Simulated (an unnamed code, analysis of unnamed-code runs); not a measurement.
**Cs_Sc in ScOF (P2_1/c), charge −2**

How does the lattice of ScOF (P2_1/c) respond to Cs_Sc at charge −2, and which states lie at the filling edge? The model is a cell of 48 host atoms with 1 Sc taken out and 1 Cs put in.

Program: the unnamed code. Level of theory: plane-wave PAW DFT, PBEsol; relaxation and single points of a defect supercell at fixed charge in a uniform background. Results are calculated unless marked as measured.

### Step 1. Starting point

The cell holds 48 atoms: 15 Sc, 1 Cs, 16 O and 16 F. Cell: a = 9.451 Å, b = 8.407 Å, c = 9.451 Å, α = 109.8°, β = 114.3°, γ = 108.8°. It derives from ScOF (space group P2_1/c). Nearest the centre at fractional (0.620, 0.510, 0.418): Cs12 at 0.00 Å, O28 at 2.06 Å, O32 at 2.08 Å, O21 at 2.08 Å, F33 at 2.12 Å, O20 at 2.12 Å, F39 at 2.19 Å, F43 at 2.26 Å. The cell carries charge −2.

Known beforehand: the electronic dielectric constant, principal values (3.32, 3.97, 4.06), and the static one, principal values (9.11, 14.46, 15.47), computed on the host (DFPT, PBEsol).

The cell's shortest repeat is 8.4 Å.

### Step 2. Relaxing the atoms, PBEsol

Each atom starts 0.03 Å or so off its site in a random direction. Forces are taken at the zone centre alone. The cell holds 2 electrons more than the neutral one, with a uniform background that keeps it neutral on the whole.

Input file qm2.relax_smeared/input.yaml:

```yaml
crystal:
  lattice:
    - [-6.0530124, 5.12448978, 5.14087464]
    - [4.25451339, -5.12448978, 5.1297129]
    - [6.0530124, 5.12448978, -5.14087464]
  atoms:
    - { symbol: Sc, position: [0.38002762, 0.48988169, 0.58187465] }
    - { symbol: Sc, position: [0.38002762, 0.98988169, 0.08187465] }
    - { symbol: Sc, position: [0.88002762, 0.48988169, 0.08187465] }
    - { symbol: Sc, position: [0.88002762, 0.98988169, 0.58187465] }
    - { symbol: Sc, position: [0.09199296, 0.26011831, 0.14014593] }
    - { symbol: Sc, position: [0.09199296, 0.76011831, 0.64014593] }
    - { symbol: Sc, position: [0.59199296, 0.26011831, 0.64014593] }
    - { symbol: Sc, position: [0.59199296, 0.76011831, 0.14014593] }
    - { symbol: Sc, position: [0.11997238, 0.01011831, 0.41812535] }
    - { symbol: Sc, position: [0.11997238, 0.51011831, 0.91812535] }
    - { symbol: Sc, position: [0.61997238, 0.01011831, 0.91812535] }
    - { symbol: Cs, position: [0.61997238, 0.51011831, 0.41812535] }
    - { symbol: Sc, position: [0.40800704, 0.23988169, 0.85985407] }
    - { symbol: Sc, position: [0.40800704, 0.73988169, 0.35985407] }
    - { symbol: Sc, position: [0.90800704, 0.23988169, 0.35985407] }
    - { symbol: Sc, position: [0.90800704, 0.73988169, 0.85985407] }
    - { symbol: O, position: [0.37907509, 0.27782221, 0.64495376] }
    - { symbol: O, position: [0.37907509, 0.77782221, 0.14495376] }
    - { symbol: O, position: [0.87907509, 0.27782221, 0.14495376] }
    - { symbol: O, position: [0.87907509, 0.77782221, 0.64495376] }
    - { symbol: O, position: [0.36713155, 0.47217779, 0.35125288] }
    - { symbol: O, position: [0.36713155, 0.97217779, 0.85125288] }
    - { symbol: O, position: [0.86713155, 0.47217779, 0.85125288] }
    - { symbol: O, position: [0.86713155, 0.97217779, 0.35125288] }
    - { symbol: O, position: [0.12092491, 0.22217779, 0.35504624] }
    - { symbol: O, position: [0.12092491, 0.72217779, 0.85504624] }
    - { symbol: O, position: [0.62092491, 0.22217779, 0.85504624] }
    - { symbol: O, position: [0.62092491, 0.72217779, 0.35504624] }
    - { symbol: O, position: [0.13286845, 0.02782221, 0.64874712] }
    - { symbol: O, position: [0.13286845, 0.52782221, 0.14874712] }
    - { symbol: O, position: [0.63286845, 0.02782221, 0.14874712] }
    - { symbol: O, position: [0.63286845, 0.52782221, 0.64874712] }
    - { symbol: F, position: [0.49316105, 0.30089664, 0.13499776] }
    - { symbol: F, position: [0.49316105, 0.80089664, 0.63499776] }
    - { symbol: F, position: [0.99316105, 0.30089664, 0.63499776] }
    - { symbol: F, position: [0.99316105, 0.80089664, 0.13499776] }
    - { symbol: F, position: [0.33410112, 0.44910336, 0.94226441] }
    - { symbol: F, position: [0.33410112, 0.94910336, 0.44226441] }
    - { symbol: F, position: [0.83410112, 0.44910336, 0.44226441] }
    - { symbol: F, position: [0.83410112, 0.94910336, 0.94226441] }
    - { symbol: F, position: [0.00683895, 0.19910336, 0.86500224] }
    - { symbol: F, position: [0.00683895, 0.69910336, 0.36500224] }
    - { symbol: F, position: [0.50683895, 0.19910336, 0.36500224] }
    - { symbol: F, position: [0.50683895, 0.69910336, 0.86500224] }
    - { symbol: F, position: [0.16589888, 0.05089664, 0.05773559] }
    - { symbol: F, position: [0.16589888, 0.55089664, 0.55773559] }
    - { symbol: F, position: [0.66589888, 0.05089664, 0.55773559] }
    - { symbol: F, position: [0.66589888, 0.55089664, 0.05773559] }
  host:
    repeats: [1, 1, 1]
    atoms:
      - { symbol: Sc, position: [0.38002762, 0.48988169, 0.58187465] }
      - { symbol: Sc, position: [0.38002762, 0.98988169, 0.08187465] }
      # ... 46 more atoms of the perfect host
total_charge: -2
basis:
  ecutwfc: 420
  xc_grid: 2
hamiltonian:
  xc: pbesol
kpoints:
  mp_grid: { grid: [1, 1, 1] }
scf:
  occupations: { method: fermi_dirac, width: 0.01 }
  max_iter: 60
output:
  forces: true
  charged_corrections:
    epsilon: [[3.33, 0.0, -0.09], [0.0, 4.06, 0.0], [-0.09, 0.0, 3.96]]
    static_epsilon: [[9.23, 0.0, -0.78], [0.0, 15.47, 0.0], [-0.78, 0.0, 14.34]]
    defect_position: [0.619877, 0.51003, 0.417661]
relax:
  f_tol: 0.01
  max_steps: 80
  random_displacement: { amplitude: 0.03, seed: 390 }
checkpoint:
  write: "../qm2.relax_smeared.run"
  compress: false
  write_wavefunctions: true
  write_every: 100000
```

The run is started by

```
$ dft run input.yaml --threads 4 --pin off --max-ram 7536MiB --backend cpu --events-out ev --progress --plain --runs-dir out
```

Numbers of over 12 decimals in the logs are rounded to 6 here.

The log of the run:

```text
[... repeated set-up lines and file paths are left out, and long positions are rounded to six places ...]
Engine: dft, aarch64-unknown-linux-gnu
Pseudopotentials: kind: paw
Pseudopotential: Sc, paw, valence charge 11, recommended cutoff 420 eV (normal), Sc.paw
Pseudopotential: Cs, paw, valence charge 9, recommended cutoff 420 eV (normal), Cs.paw
Pseudopotential: O, paw, valence charge 6, recommended cutoff 420 eV (normal), O.paw
Pseudopotential: F, paw, valence charge 7, recommended cutoff 420 eV (normal), F.paw
Functional definition: PBEsol
  exchange = pbesol_x
  correlation = pbesol_c
Crystal: 48 atoms, lattice volume = 542.398 Å³
Basis set: ecut = 420 eV, 10587 PW (Γ), exchange–correlation on 128×120×128 points (8 copies of the dense FFT grid, shifted against one another)
Bands: 240, of which v1, the nominal top of the filled ones, is band 192 counted from 1 (191 counted from 0)
Symmetry: 1 space group operations
k-points: 1
Non-local potential: Sc, projectors of the file, l = 0: 3, l = 1: 2, l = 2: 3, l = 3: 1
Non-local potential: Cs, projectors of the file, l = 0: 3, l = 1: 2, l = 2: 2, l = 3: 2
Non-local potential: O, projectors of the file, l = 0: 2, l = 1: 2, l = 2: 1
Non-local potential: F, projectors of the file, l = 0: 2, l = 1: 2, l = 2: 1
PAW form: soft (Blöchl's): semilocal exchange-correlation on the pseudo side does not see the compensation charge
PAW frozen core: Sc, regenerated for the run's functional, and the local potential with it (the file was generated under x = pbe(κ = 0.804, μ = 0.219515), c = pbe(β = 0.066725))
PAW frozen core: Cs, regenerated for the run's functional, and the local potential with it (the file was generated under x = pbe(κ = 0.804, μ = 0.219515), c = pbe(β = 0.066725))
PAW frozen core: O, regenerated for the run's functional, and the local potential with it (the file was generated under x = pbe(κ = 0.804, μ = 0.219515), c = pbe(β = 0.066725))
PAW frozen core: F, regenerated for the run's functional, and the local potential with it (the file was generated under x = pbe(κ = 0.804, μ = 0.219515), c = pbe(β = 0.066725))
PAW one-centre angular grid: Sc, 590 points (default); XC on 64 Gauss nodes
PAW one-centre angular grid: Cs, 194 points (default); XC on 64 Gauss nodes
PAW one-centre angular grid: O, 110 points (default); XC on 64 Gauss nodes
PAW one-centre angular grid: F, 110 points (default); XC on 64 Gauss nodes
Initial density: superposition of atomic densities (neutral atoms scaled as one to the charged cell's electrons: chi_scale 0, normalization atom), corrected by the library's trained network
Initial wavefunctions: pseudopotential atomic-orbital guess
Functional: x = pbesol(κ = 0.804, μ = 0.123457), c = pbesol(β = 0.046)
SCF iter   1: F=—  HF=-59097.209664 eV  |F-HF|=—  |Δ(HF+E_count)|=         —  Δρ=3.21e-2  dr2=4.63e0  ethr=1.77e-3  ⟨swp⟩=5.0  Hψ=859  notcnv=0  defer=25
preconditioner: auto → Resta (q_TF=auto, 2.576 Å⁻¹)  ε∞=4.0  [insulator: Δε(μ)=1.474 eV  Ē_g=17.178 eV  σ=0.010 eV  W_gap=1.00  n_scr=154 (ndim 8)  ℏωp=30.0 eV  f_vac=0.059  D(μ)=0.00/eV (n_scr^D=0)  ε∞_Penn≈4.0]
SCF iter   2: F=—  HF=-59095.900720 eV  |F-HF|=—  |Δ(HF+E_count)|=    1.31e0  Δρ=8.88e-3  dr2=4.26e-1  ethr=1.21e-3  ⟨swp⟩=2.0  Hψ=402  notcnv=0  defer=40
SCF iter   3: F=—  HF=-59095.807367 eV  |F-HF|=—  |Δ(HF+E_count)|=   9.34e-2  Δρ=3.79e-3  dr2=1.02e-1  ethr=1.11e-4  ⟨swp⟩=2.0  Hψ=383  notcnv=0  defer=41
SCF iter   4: F=—  HF=-59095.788357 eV  |F-HF|=—  |Δ(HF+E_count)|=   1.90e-2  Δρ=1.85e-3  dr2=2.07e-2  ethr=2.67e-5  ⟨swp⟩=4.0  Hψ=322  notcnv=0  defer=41
SCF iter   5: F=—  HF=-59095.787566 eV  |F-HF|=—  |Δ(HF+E_count)|=   7.90e-4  Δρ=1.39e-3  dr2=1.37e-2  ethr=5.38e-6  ⟨swp⟩=2.0  Hψ=322  notcnv=0  defer=41
SCF iter   6: F=—  HF=-59095.786088 eV  |F-HF|=—  |Δ(HF+E_count)|=   1.48e-3  Δρ=3.91e-4  dr2=9.88e-4  ethr=3.57e-6  ⟨swp⟩=2.0  Hψ=322  notcnv=0  defer=41
SCF iter   7: F=—  HF=-59095.785853 eV  |F-HF|=—  |Δ(HF+E_count)|=   2.35e-4  Δρ=1.93e-4  dr2=2.03e-4  ethr=2.57e-7  ⟨swp⟩=2.0  Hψ=354  notcnv=0  defer=41
SCF iter   8: F=—  HF=-59095.785933 eV  |F-HF|=—  |Δ(HF+E_count)|=   8.01e-5  Δρ=5.28e-5  dr2=1.77e-5  ethr=5.28e-8  ⟨swp⟩=2.0  Hψ=299  notcnv=0  defer=41
SCF iter   9: F=—  HF=-59095.785944 eV  |F-HF|=—  |Δ(HF+E_count)|=   1.10e-5  Δρ=3.42e-5  dr2=5.69e-6  ethr=4.62e-9  ⟨swp⟩=2.0  Hψ=318  notcnv=0  defer=41
SCF iter  10: F=-59095.785945 eV  HF=-59095.785945 eV  |F-HF|=1.60e-7  |Δ(HF+E_count)|=   7.90e-7  Δρ=1.46e-5  dr2=1.05e-6  ethr=6.51e-10  ⟨swp⟩=4.0  Hψ=677  notcnv=0
SCF 1 converged in 10 iterations: F = -59095.785945 eV  dr2 = 1.05e-6
  greatest PAW one-centre occupation: 0.998 electrons in one spin orbital (limit 2), on the Sc atom at site 9 (counted from 0), in its partial waves of l = 0
relax step   1: F+E_penalty+E_count = -59095.78594490 eV  Δ(F+E_penalty+E_count) = +0.000e0 eV  max|allowed force component| = 6.106e0 eV/Å  Δτ_max = 0.0000 Å  (10 SCF iters, dr2 threshold 2.50e-6 eV, accepted)
[... the SCF cycles and remarks between the steps are left out from here to the last step ...]
relax step   2: F+E_penalty+E_count = -59102.32784946 eV  Δ(F+E_penalty+E_count) = -6.542e0 eV  max|allowed force component| = 3.073e0 eV/Å  Δτ_max = 0.1949 Å  (7 SCF iters, dr2 threshold 1.00e-4 eV, accepted)
relax step   3: F+E_penalty+E_count = -59104.98458750 eV  Δ(F+E_penalty+E_count) = -2.657e0 eV  max|allowed force component| = 8.915e-1 eV/Å  Δτ_max = 0.1941 Å  (7 SCF iters, dr2 threshold 1.00e-4 eV, accepted)
relax step   4: F+E_penalty+E_count = -59105.53226981 eV  Δ(F+E_penalty+E_count) = -5.477e-1 eV  max|allowed force component| = 5.547e-1 eV/Å  Δτ_max = 0.2000 Å  (6 SCF iters, dr2 threshold 6.69e-5 eV, accepted)
relax step   5: F+E_penalty+E_count = -59105.87425778 eV  Δ(F+E_penalty+E_count) = -3.420e-1 eV  max|allowed force component| = 4.682e-1 eV/Å  Δτ_max = 0.1988 Å  (7 SCF iters, dr2 threshold 2.59e-5 eV, accepted)
relax step   6: F+E_penalty+E_count = -59106.11073247 eV  Δ(F+E_penalty+E_count) = -2.365e-1 eV  max|allowed force component| = 5.073e-1 eV/Å  Δτ_max = 0.2000 Å  (6 SCF iters, dr2 threshold 8.49e-5 eV, accepted)
relax step   7: F+E_penalty+E_count = -59106.33803197 eV  Δ(F+E_penalty+E_count) = -2.273e-1 eV  max|allowed force component| = 4.049e-1 eV/Å  Δτ_max = 0.1952 Å  (6 SCF iters, dr2 threshold 1.00e-4 eV, accepted)
relax step   8: F+E_penalty+E_count = -59106.55356424 eV  Δ(F+E_penalty+E_count) = -2.155e-1 eV  max|allowed force component| = 2.551e-1 eV/Å  Δτ_max = 0.2000 Å  (6 SCF iters, dr2 threshold 1.00e-4 eV, accepted)
relax step   9: F+E_penalty+E_count = -59106.64572390 eV  Δ(F+E_penalty+E_count) = -9.216e-2 eV  max|allowed force component| = 6.882e-2 eV/Å  Δτ_max = 0.2000 Å  (7 SCF iters, dr2 threshold 2.58e-5 eV, accepted)
relax step  10: F+E_penalty+E_count = -59106.65012491 eV  Δ(F+E_penalty+E_count) = -4.401e-3 eV  max|allowed force component| = 1.403e-2 eV/Å  Δτ_max = 0.0353 Å  (7 SCF iters, dr2 threshold 3.45e-7 eV, accepted)
SCF iter   1: F=—  HF=-59106.650784 eV  |F-HF|=—  |Δ(HF+E_count)|=         —  Δρ=3.03e-4  dr2=2.99e-4  ethr=6.77e-7  ⟨swp⟩=4.0  Hψ=525  notcnv=0  defer=40
SCF iter   2: F=—  HF=-59106.650704 eV  |F-HF|=—  |Δ(HF+E_count)|=   8.04e-5  Δρ=1.39e-4  dr2=6.07e-5  ethr=7.79e-8  ⟨swp⟩=2.0  Hψ=326  notcnv=0  defer=40
SCF iter   3: F=—  HF=-59106.650280 eV  |F-HF|=—  |Δ(HF+E_count)|=   4.24e-4  Δρ=5.73e-5  dr2=1.52e-5  ethr=1.58e-8  ⟨swp⟩=2.0  Hψ=327  notcnv=0  defer=40
SCF iter   4: F=—  HF=-59106.650277 eV  |F-HF|=—  |Δ(HF+E_count)|=   2.92e-6  Δρ=1.49e-5  dr2=7.94e-7  ethr=3.95e-9  ⟨swp⟩=2.0  Hψ=311  notcnv=0  defer=40
SCF iter   5: F=—  HF=-59106.650277 eV  |F-HF|=—  |Δ(HF+E_count)|=   2.07e-8  Δρ=4.88e-6  dr2=1.10e-7  ethr=2.07e-10  ⟨swp⟩=2.0  Hψ=317  notcnv=0  defer=40
SCF iter   6: F=-59106.650277 eV  HF=-59106.650277 eV  |F-HF|=1.47e-8  |Δ(HF+E_count)|=   3.49e-9  Δρ=2.41e-6  dr2=2.79e-8  ethr=2.60e-11  ⟨swp⟩=4.0  Hψ=730  notcnv=0
SCF 11 converged in 6 iterations: F = -59106.650277 eV  dr2 = 2.79e-8
relax step  11: F+E_penalty+E_count = -59106.65027688 eV  Δ(F+E_penalty+E_count) = -1.520e-4 eV  max|allowed force component| = 7.483e-3 eV/Å  Δτ_max = 0.0034 Å  (6 SCF iters, accepted)
NSCF: frozen V_eff on 1 k-points
the band table was solved once a step of the walk had ended and its energy, with any forces and stress, was formed, with the checks that follow a solve (962 applications of the Hamiltonian). They found nothing against the state; [...]
SCF converged after 6 iterations
Free energy (F): -59106.650277 eV
Harris-Foulkes:  -59106.650277 eV  (|F-HF|=1.47e-8)
Internal energy: -59106.650277 eV  (E = F + TS)
E sigma→0 (E₀):  -59106.650277 eV
Fermi energy:    10.153721 eV
--- Per-component energies (eV) ---
  E_band       = -2526.460529
  E_kinetic    = 10275.344451
  E_local      = -25840.436217  (includes V_loc(G=0)·N_el)
  E_nonlocal   = 3187.804089
  E_hartree    = 9237.574845
  E_xc         = -4212.181967
  E_vxc        = -5260.432513  (∫ρ·V_xc dr)
  E_paw        = -24489.871028  (= ΣΔE_a)
  E_vpaw       = -3363.962833  (= ΣTr[D̂ρ^β])
  E_aug_tail   = 0.072550  (compensation charges beyond the density's cutoff)
  E_ewald      = -27268.280224
  E_core_change = 3.323224  (= ΣΔE_core)
  E_smearing   = -0.000000  (= −TS)
  E_closure    = 0.000000  (closes the sum)
  E_deformation_potential = -36.402012  (in the stress; not in F)
  Σ components = -59106.650277   (vs F -59106.650277, Δ=0.00e0)
--- Forces (eV/Å), atoms counted from 1 ---
  atom   1  Sc     0.00283184    -0.00618375    -0.00486213
  atom   2  Sc    -0.00379340    -0.00121026     0.00079165
  [... 9 atoms left out ...]
  atom  12  Cs    -0.00323642    -0.00218140     0.00061704
  [... 1 atom left out ...]
  atom  14  Sc     0.00307810    -0.00273793    -0.00265901
  [... 1 atom left out ...]
  atom  16  Sc     0.00081208     0.00473513     0.00056229
  [... 3 atoms left out ...]
  atom  20  O      0.00122692     0.00055825    -0.00363853
  atom  21  O     -0.00006574     0.00283011     0.00029535
  [... 6 atoms left out ...]
  atom  28  O     -0.00096643     0.00233667    -0.00047302
  [... 3 atoms left out ...]
  atom  32  O      0.00008146     0.00306010     0.00433250
  atom  33  F     -0.00053149     0.00221633     0.00166605
  [... 5 atoms left out ...]
  atom  39  F      0.00328973    -0.00365781    -0.00095613
  [... 3 atoms left out ...]
  atom  43  F      0.00036068     0.00023209    -0.00003395
  [... 5 atoms left out ...]
  max |Σ_I F_I| component: 7.26e-5 eV/Å
--- Charged-cell corrections in eV (Makov–Payne, q = -2.000 e, ε = [[9.230, 0.000, -0.780], [0.000, 15.470, 0.000], [-0.780, 0.000, 14.340]]) ---
  F (periodic)     = -59106.650277  (uncorrected; the corrections below are reported, never added to it)
  E_corr1          = +0.801923  (monopole, q²α_M/2ε̄L, of the cell on which ε is isotropic)
  F Makov-Payne    = -59105.848354  (F + E_corr1; no measured alignment; for a localised charge, not one spread in a band: unchecked)
  no potential alignment in this run, which stands beside a crystal: run the host's input off dft write-host-input, and read the two finished runs by dft place-levels (neither reads a slab, a wire or a sheet, whose cell leaves a vacuum)
--- Band table (eV) ---
  k-point 0: bands = ["-39.3523", "-39.3253", "-39.2636", "-39.2467", [... 232 left out ...] "14.3829", "14.4223", "14.4532", "14.5565"]
--- Relaxed structure (11 steps of the walk, 11 accepted, 0 SCFs on fresh bases) ---
  F+E_penalty+E_count = -59106.65027688 eV   max|allowed force component| = 7.483e-3 eV/Å
  atoms:
    - { symbol: Sc, position: [0.394516, 0.500324, 0.582369] }
    - { symbol: Sc, position: [0.365257, 0.983527, 0.077622] }
    [... 9 atoms left out ...]
    - { symbol: Cs, position: [0.624370, 0.451160, 0.322087] }
    [... 1 atom left out ...]
    - { symbol: Sc, position: [0.412872, 0.747513, 0.366869] }
    [... 1 atom left out ...]
    - { symbol: Sc, position: [0.903562, 0.738146, 0.850255] }
    [... 3 atoms left out ...]
    - { symbol: O, position: [0.911212, 0.809526, 0.669953] }
    - { symbol: O, position: [0.356984, 0.485564, 0.352144] }
    [... 6 atoms left out ...]
    - { symbol: O, position: [0.628649, 0.767965, 0.363663] }
    [... 3 atoms left out ...]
    - { symbol: O, position: [0.637893, 0.531397, 0.661789] }
    - { symbol: F, position: [0.307145, 0.204514, 0.004107] }
    [... 5 atoms left out ...]
    - { symbol: F, position: [0.903266, 0.456544, 0.512228] }
    [... 3 atoms left out ...]
    - { symbol: F, position: [0.476338, 0.152502, 0.362842] }
    [... 5 atoms left out ...]
```

Run time: 38 s. Hardware: 4 threads of Arm Neoverse V1, shared host; peak memory 0.82 GiB; 2.3 min of CPU time.

Step by step:

| step | energy less that of the first step (eV) | largest force component (eV/Å) |
| --- | --- | --- |
| 1 | 0.0000 | 6.1058 |
| 2 | -6.5419 | 3.0729 |
| 3 | -9.1986 | 0.8915 |
| 4 | -9.7463 | 0.5547 |
| 5 | -10.0883 | 0.4682 |
| 6 | -10.3248 | 0.5073 |
| 7 | -10.5521 | 0.4049 |
| 8 | -10.7676 | 0.2551 |
| 9 | -10.8598 | 0.0688 |
| 10 | -10.8642 | 0.0140 |
| 11 | -10.8643 | 0.0075 |

The atoms that moved most (Å, from the sites as typed, ahead of the random displacement, the mean shift of all atoms taken out):

| atom | dx | dy | dz | length |
| --- | --- | --- | --- | --- |
| F33 | -0.070 | -1.132 | -0.779 | 1.376 |
| Cs12 | -0.852 | -0.169 | 0.212 | 0.894 |
| F39 | 0.043 | 0.673 | 0.032 | 0.675 |
| F45 | 0.166 | 0.246 | -0.368 | 0.473 |
| F43 | -0.020 | 0.070 | -0.386 | 0.393 |
| O28 | 0.207 | -0.153 | 0.229 | 0.344 |
| O20 | 0.099 | 0.128 | 0.198 | 0.256 |
| F35 | -0.119 | 0.216 | 0.019 | 0.248 |

The largest force component ends at 0.0075 eV/Å, within the tolerance of 0.01 eV/Å. The energy fell by 10.86 eV, counted from the randomly displaced start.

Neighbours of Cs12 at the end:

| atom | distance (Å) |
| --- | --- |
| F39 | 2.479 |
| O28 | 2.541 |
| F33 | 2.582 |
| F43 | 2.691 |
| O21 | 2.749 |
| O20 | 2.814 |
| F48 | 2.887 |
| O32 | 2.987 |

(Continued in part 2 of 2.)

[Logs are printed without paths, hosts, clocks, repeated set-up lines and the standing remarks that a program may print on its own settings, such as how far it seeks lower states.]

[Hosts, paths, dates, database ids (printed as entryN), source tags and the programs' standing remarks are cut or masked in the printed files.]

[A defect's name tells the site on which it was built; relaxed atoms can leave that site.]

[For some hosts the program warned that the k-mesh of the response run may be too coarse for force constants and the static dielectric constant; such warnings are not shown here.]
